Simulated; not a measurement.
**AlN (F-43m): phonon inputs changed**

Aim: a phonon run on AlN (F-43m) at the usual settings, then tests of other inputs against it.

Program: an electronic-structure code. Level of theory: DFT LDA, scalar-relativistic, plane waves, PAW. Results are calculated unless marked as measured.

Most raw output is cut from this account.

**1. Starting point**

Symmetry: F-43m, No. 216, cubic system. Conventional cell: a = 4.342 Å, b = 4.342 Å, c = 4.342 Å, α = 90.00°, β = 90.00°, γ = 90.00°. Nearest to Al lie 4 N at 1.88 Å. Nearest to N lie 4 Al at 1.88 Å. Farther neighbours and most contacts between anions are not listed.

**2. Modes at Γ**

The cell comes from relaxations at this level that are not shown. The zone centre comes first: it holds the modes that light can see, as far as symmetry allows. The response to a homogeneous field gives the Born charges and the dielectric tensor, and its change with displacement the Raman tensors.

input.yaml reads:

```yaml
crystal:
  lattice:
    - [0.0, 2.1711276015, 2.1711276015]
    - [2.1711276015, 0.0, 2.1711276015]
    - [2.1711276015, 2.1711276015, 0.0]
  atoms:
    - { symbol: Al, position: [0.0, 0.0, 0.0] }
    - { symbol: "N", position: [0.75, 0.75, 0.75] }
kpoints:
  mp_grid: { grid: [8, 8, 8] }
hamiltonian:
  xc: lda
scf:
  occupations: { method: fixed }
output:
  eigenvalues: true
phonons:
  method: dfpt
  dielectric: true
  rigid_motions: translations
  raman: true
```

Started as:

```
$ dft run input.yaml --threads 4 --pin off --max-ram 7168MiB --backend cpu --events-out ev --progress --plain --runs-dir out
```

The job ended after 31 s (4 threads of Arm Neoverse N1, shared host; peak memory 0.55 GiB; 1.9 min of CPU time).

Numbers from this step:

```yaml
gap_on_the_k_mesh: 3.252 eV
volume_per_atom: 10.23 Å³
sum_rule_residual_before_enforcement: 1.31e-4 eV/Å²
miss_of_the_charge_sum_rule: 0.001342 e
estimated_error_of_the_dielectric_tensor: 0.01201
estimated_error_of_the_born_charges: 0.009401 e
point_group: -43m
highest_optical_mode_at_the_zone_centre_no_lo_to_term: 664.1 cm⁻¹
lowest_optical_zone_centre_mode: 664.1 cm⁻¹
mean_high_frequency_dielectric_constant: 4.538
largest_born_charge_third_of_the_trace: 2.545 e
mean_static_dielectric_constant: 8.367
top_of_the_zone_centre_spectrum_with_the_field: 901.8 cm⁻¹
```

Without the LO-TO term. Patterns of degenerate modes are one choice out of their space. Modes at Γ, with each element's share of the kinetic energy:

| mode | frequency (cm⁻¹) | symmetry | Al % | N % |
| --- | --- | --- | --- | --- |
| 1 | 0.0 | acoustic | 66 | 34 |
| 2 | 0.0 | acoustic | 66 | 34 |
| 3 | 0.0 | acoustic | 66 | 34 |
| 4 | 664.1 | T2 | 34 | 66 |
| 5 | 664.1 | T2 | 34 | 66 |
| 6 | 664.1 | T2 | 34 | 66 |

Displacements in mode 5 (664.1 cm⁻¹), the largest set to 1:
```
Al1 -0.52  0.00  0.00
N2   1.00  0.00  0.00
```

Before it was imposed, the acoustic sum rule was missed by 1.3e-4 eV/Å² and the charge sum rule by 0.0013 e. Small misses are needed for a sound result but don't prove that mesh and cutoff are converged. The lowest optical mode is real, 664 cm⁻¹.

**3. The dispersion**

Stability and thermal properties need the whole zone. Linear response on a 4×4×4 q mesh gives force constants as far as a supercell of that size would, and the tensors from the zone-centre run are typed in so that the long-range dipole term is interpolated apart.

input.yaml, the sections that differ from step 2:

```yaml
phonons:
  method: dfpt
  qmesh: [4, 4, 4]
  temperatures: { t_max: 1000, t_step: 50 }
  qpath:
    path:
      - [[0.0, 0.0, 0.0], [-0.5, -0.5, 0.0], [-0.375, -0.375, 0.25]]
      - [[-0.375, 0.0, 0.375], [0.0, 0.0, 0.0], [0.0, 0.0, 0.5], [-0.5, -0.25, 0.25], [-0.5, -0.5, 0.0]]
    npoints: 10
  non_analytic_term:
    high_frequency_dielectric_tensor: [[4.538, 0.0, 0.0], [0.0, 4.538, 0.0], [0.0, 0.0, 4.538]]
    born_effective_charges:
      - { species: Al, tensor: [[2.5452, 0.0, 0.0], [0.0, 2.5452, 0.0], [0.0, 0.0, 2.5452]] }
      - { species: "N", tensor: [[-2.5452, 0.0, 0.0], [0.0, -2.5452, 0.0], [0.0, 0.0, -2.5452]] }
    source: "zone-centre run at this cell"
# crystal, kpoints, hamiltonian, scf, output: as in step 2
```

The job ended after 28 s (4 threads; peak memory 0.47 GiB; 1.7 min of CPU time).

This step gave:

```
sum-rule residual before enforcement                       : 4.60e-5 eV/Å²
lowest frequency on the path                               : 0 cm⁻¹
highest frequency on the path or at a solved wavevector    : 901.8 cm⁻¹
mean frequency                                             : 526.8 cm⁻¹
Debye temperature (second moment)                          : 1045 K
logarithmic mean frequency                                 : 481.3 cm⁻¹
lowest mode on the q mesh (acoustic modes at Γ apart)      : 164.0 cm⁻¹
zero-point energy per atom                                 : 97.98 meV
heat capacity at 300 K                                     : 15.04 J/(mol atoms K)
vibrational entropy at 300 K                               : 10.17 J/(mol atoms K)
edges of the widest gap between branches, on path and mesh : 590.9, 652.3 cm⁻¹
```

Frequencies (cm⁻¹) solved at each irreducible wavevector; negative means imaginary. Frequencies by wavevector, by row:

| q in reciprocal lattice units | star | mode 1 | mode 2 | mode 3 | mode 4 | mode 5 | mode 6 |
| --- | --- | --- | --- | --- | --- | --- | --- |
| 0 0 0 | 1 | 0 | 0 | 0 | 664.1 | 664.1 | 664.1 |
| 0 0 0.25 | 8 | 164 | 164 | 369.3 | 660 | 660 | 843.6 |
| 0 0 -0.5 | 4 | 226.6 | 226.6 | 583.3 | 654.5 | 654.5 | 733.1 |
| 0 0.25 0.25 | 6 | 247.3 | 247.3 | 351.4 | 668.1 | 668.1 | 845.5 |
| 0 0.25 -0.5 | 24 | 294.5 | 364.4 | 511.1 | 661.3 | 682.4 | 744.3 |
| 0 0.25 -0.25 | 12 | 240.2 | 363.1 | 459.3 | 652.5 | 688.9 | 770 |
| 0 -0.5 -0.5 | 3 | 337.9 | 337.9 | 590.9 | 667.8 | 667.8 | 718.5 |
| 0.25 -0.5 -0.25 | 6 | 373 | 419.2 | 511.6 | 661.1 | 672.7 | 724.4 |

Symmetry leaves 8 wavevectors to solve. The lowest mode among them, the acoustic zeros apart, lies at q = (0, 0, 0.25) and is real, 164 cm⁻¹.

**4. Test: SCF threshold 0.001 eV**

The change under test: SCF threshold 0.001 eV. Left out, the threshold of a response run is 1e-10 eV or tighter, since second derivatives need a tighter ground state than energies do; the typed value is looser. Against the base run the input also has a 2×2×2 q mesh, its own field response in place of the typed tensors and a cap on SCF iterations.

input.yaml, the sections that differ from step 3:

```yaml
scf:
  occupations: { method: fixed }
  max_iter: 60
  convergence: { dr2_threshold: 0.001 }
phonons:
  method: dfpt
  dielectric: true
  rigid_motions: translations
  qmesh: [2, 2, 2]
  temperatures: { t_max: 1000, t_step: 50 }
  qpath:
    path:
      - [[0.0, 0.0, 0.0], [-0.5, -0.5, 0.0], [-0.375, -0.375, 0.25]]
      - [[-0.375, 0.0, 0.375], [0.0, 0.0, 0.0], [0.0, 0.0, 0.5], [-0.5, -0.25, 0.25], [-0.5, -0.5, 0.0]]
    npoints: 10
# crystal, kpoints, hamiltonian, output: as in step 3
```

Wall time 11 s (4 threads); peak memory 0.43 GiB.

Numbers from this step:

* sum-rule residual before enforcement: 1.26e-4 eV/Å²
* miss of the charge sum rule: 0.002089 e
* estimated error of the dielectric tensor: 0.01262
* estimated error of the Born charges: 0.01968 e
* mean frequency: 524 cm⁻¹
* mean static dielectric constant: 8.366
* lowest mode on the q mesh (acoustic modes at Γ apart): 226.6 cm⁻¹
* edges of the widest gap between branches, on path and mesh: 590.9, 654.5 cm⁻¹

Frequencies (cm⁻¹) solved at each irreducible wavevector; negative means imaginary. Frequencies by wavevector, by row:

| q in reciprocal lattice units | star | mode 1 | mode 2 | mode 3 | mode 4 | mode 5 | mode 6 |
| --- | --- | --- | --- | --- | --- | --- | --- |
| 0 0 0 | 1 | 0 | 0 | 0 | 664.1 | 664.1 | 664.1 |
| 0 0 -0.5 | 4 | 226.6 | 226.6 | 583.3 | 654.5 | 654.5 | 733.1 |
| 0 -0.5 -0.5 | 3 | 337.9 | 337.9 | 590.9 | 667.8 | 667.8 | 718.5 |

Without the LO-TO term. Patterns of degenerate modes are one choice out of their space. The modes at Γ (shares of kinetic energy by element, %):

(Unchanged from step 2.)

With SCF threshold 0.001 eV the modes at Γ move by less than 0.1 cm⁻¹. The program converged the ground state far past the typed threshold, as a response run does, so the frequencies hardly move; the sum-rule residuals can still show it.

**5. Test: first element's mass doubled**

The change under test: first element's mass doubled. Force constants stay, and frequencies scale with the masses. Against the base run the input also has a 2×2×2 q mesh and no typed dielectric and Born tensors.

Edit input.yaml of step 4 so:

```diff
@@ -14,4 +14,2 @@
   occupations: { method: fixed }
-  max_iter: 60
-  convergence: { dr2_threshold: 0.001 }
 output:
@@ -20,4 +18,2 @@
   method: dfpt
-  dielectric: true
-  rigid_motions: translations
   qmesh: [2, 2, 2]
@@ -29 +25,2 @@
     npoints: 10
+  masses: [{ species: Al, mass: 53.963 }]
```

Elapsed: 7.6 s, on 4 threads; peak memory 0.4 GiB; 27 s of CPU time.

Numbers from this step:

| Quantity | Value |
| --- | --- |
| sum-rule residual before enforcement | 4.60e-5 eV/Å² |
| miss of the charge sum rule | 1.30e-5 e |
| highest frequency on the path or at a solved wavevector | 821.7 cm⁻¹ |
| mean frequency | 460.3 cm⁻¹ |
| highest optical mode at the zone centre (no LO-TO term) | 604.8 cm⁻¹ |
| lowest optical zone-centre mode | 604.8 cm⁻¹ |
| mean high-frequency dielectric constant | 4.528 |
| largest Born charge (third of the trace) | 2.546 e |
| top of the zone-centre spectrum with the field | 821.7 cm⁻¹ |
| lowest mode on the q mesh (acoustic modes at Γ apart) | 172.9 cm⁻¹ |
| edges of the widest gap between branches, on path and mesh | 417.8, 604.7 cm⁻¹ |

Frequencies (cm⁻¹) solved at each irreducible wavevector; negative means imaginary. Frequencies by wavevector, by row:

| q in reciprocal lattice units | star | mode 1 | mode 2 | mode 3 | mode 4 | mode 5 | mode 6 |
| --- | --- | --- | --- | --- | --- | --- | --- |
| 0 0 0 | 1 | 0 | 0 | 0 | 604.8 | 604.8 | 604.8 |
| 0 0 -0.5 | 4 | 172.9 | 172.9 | 412.6 | 606.4 | 606.4 | 732.9 |
| 0 -0.5 -0.5 | 3 | 250 | 250 | 417.8 | 638.2 | 638.2 | 718.5 |

With first element's mass doubled the modes at Γ move by up to 59.4 cm⁻¹.

**6. Test: a typed displacement of 0.08 Å**

The change under test: a typed displacement of 0.08 Å. A short step drowns in force noise and a long one picks up anharmonic terms. Against the base run the input also has finite displacements, to which this key belongs, in place of linear response, in a 2×2×2 supercell and no typed dielectric and Born tensors.

Edit input.yaml of step 5 so:

```diff
@@ -17,4 +17,4 @@
 phonons:
-  method: dfpt
-  qmesh: [2, 2, 2]
+  method: fd
+  supercell: [2, 2, 2]
   temperatures: { t_max: 1000, t_step: 50 }
@@ -25,2 +25,2 @@
     npoints: 10
-  masses: [{ species: Al, mass: 53.963 }]
+  amplitude: 0.08
```

Wall time 36 s (4 threads); peak memory 0.56 GiB.

Numbers from this step:

* atoms in the supercell: 16
* sum-rule residual before enforcement: 0.008085 eV/Å²
* miss of the charge sum rule: 1.29e-5 e
* highest frequency on the path or at a solved wavevector: 902.4 cm⁻¹
* mean frequency: 524 cm⁻¹
* highest optical mode at the zone centre (no LO-TO term): 664.2 cm⁻¹
* lowest optical zone-centre mode: 664.2 cm⁻¹
* top of the zone-centre spectrum with the field: 902.4 cm⁻¹

Without the LO-TO term. Patterns of degenerate modes are one choice out of their space. The modes at Γ (shares of kinetic energy by element, %):

| mode | frequency (cm⁻¹) | symmetry | Al % | N % |
| --- | --- | --- | --- | --- |
| 1 | 0.0 | acoustic | 66 | 34 |
| 2 | 0.0 | acoustic | 66 | 34 |
| 3 | 0.0 | acoustic | 66 | 34 |
| 4 | 664.2 | T2 | 34 | 66 |
| 5 | 664.2 | T2 | 34 | 66 |
| 6 | 664.2 | T2 | 34 | 66 |

With finite displacements and a typed displacement of 0.08 Å in place of linear response, the modes at Γ move by up to 0.1 cm⁻¹. The program judged the typed step too long and went on with 0.02 Å, as its log says.

**7. Test: listed wavevectors**

The change under test: listed wavevectors. Wavevectors can be solved one by one, with no interpolation. Against the base run the input also has no typed dielectric and Born tensors.

input.yaml, the sections that differ from step 6:

```yaml
phonons:
  method: dfpt
  qpoints: [[0.5, 0, 0], [0.5, 0.5, 0], [0.25, 0, 0]]
# crystal, kpoints, hamiltonian, scf, output: as in step 6
```

The job ended after 8.6 s (4 threads; peak memory 0.39 GiB).

Numbers from this step:

```yaml
sum_rule_residual_before_enforcement: 4.60e-5 eV/Å²
highest_optical_mode_at_the_zone_centre_no_lo_to_term: 664.1 cm⁻¹
lowest_optical_zone_centre_mode: 664.1 cm⁻¹
```

Frequencies (cm⁻¹) solved at each listed wavevector; negative means imaginary. Points related by symmetry give equal rows. Frequencies by wavevector, by row:

| q in reciprocal lattice units | mode 1 | mode 2 | mode 3 | mode 4 | mode 5 | mode 6 |
| --- | --- | --- | --- | --- | --- | --- |
| 0.5 0 0 | 226.6 | 226.6 | 583.3 | 654.5 | 654.5 | 733.1 |
| 0.5 0.5 0 | 337.9 | 337.9 | 590.9 | 667.8 | 667.8 | 718.5 |
| 0.25 0 0 | 164 | 164 | 369.3 | 660 | 660 | 843.6 |

Without the LO-TO term. Patterns of degenerate modes are one choice out of their space. Modes at Γ, with each element's share of the kinetic energy:

(Unchanged from step 2.)

Solved one by one, the lowest modes are 226.6 cm⁻¹ at q = (0.5, 0, 0), 337.9 cm⁻¹ at q = (0.5, 0.5, 0) and 164.0 cm⁻¹ at q = (0.25, 0, 0).

**8. What came out**

```yaml
highest_optical_mode_at_the_zone_centre_no_lo_to_term_base: 664 cm⁻¹
lowest_optical_zone_centre_mode_base: 664 cm⁻¹
highest_optical_mode_at_the_zone_centre_no_lo_to_term_scf_threshold_0p001_ev: 664 cm⁻¹
lowest_optical_zone_centre_mode_scf_threshold_0p001_ev: 664 cm⁻¹
highest_optical_mode_at_the_zone_centre_no_lo_to_term_first_element_s_mass_doubled: 605 cm⁻¹
lowest_optical_zone_centre_mode_first_element_s_mass_doubled: 605 cm⁻¹
highest_optical_mode_at_the_zone_centre_no_lo_to_term_a_typed_displacement_of_0p08_a: 664 cm⁻¹
lowest_optical_zone_centre_mode_a_typed_displacement_of_0p08_a: 664 cm⁻¹
highest_optical_mode_at_the_zone_centre_no_lo_to_term_listed_wavevectors: 664 cm⁻¹
lowest_optical_zone_centre_mode_listed_wavevectors: 664 cm⁻¹
```

What this shows: Of the tests that ran, the largest move (59.4 cm⁻¹) comes with first element's mass doubled. With SCF threshold 0.001 eV the modes at Γ move by less than 0.1 cm⁻¹. The program converged the ground state far past the typed threshold, as a response run does, so the frequencies hardly move; the sum-rule residuals can still show it. With first element's mass doubled the modes at Γ move by up to 59.4 cm⁻¹. With finite displacements and a typed displacement of 0.08 Å in place of linear response, the modes at Γ move by up to 0.1 cm⁻¹. The program judged the typed step too long and went on with 0.02 Å, as its log says. Solved one by one, the lowest modes are 226.6 cm⁻¹ at q = (0.5, 0, 0), 337.9 cm⁻¹ at q = (0.5, 0.5, 0) and 164.0 cm⁻¹ at q = (0.25, 0, 0). The program warns that the interpolation holds no quadrupole term, so branches close to Γ can be off in this crystal. These are harmonic frequencies at zero temperature: anharmonic shifts, linewidths and thermal expansion are left out.

[Logs are printed without paths, hosts, clocks, repeated set-up lines and the standing remarks that a program may print on its own settings, such as how far it seeks lower states.]

[Hosts, paths, dates, database ids (printed as entryN), source tags and the programs' standing remarks are cut or masked in the printed files.]
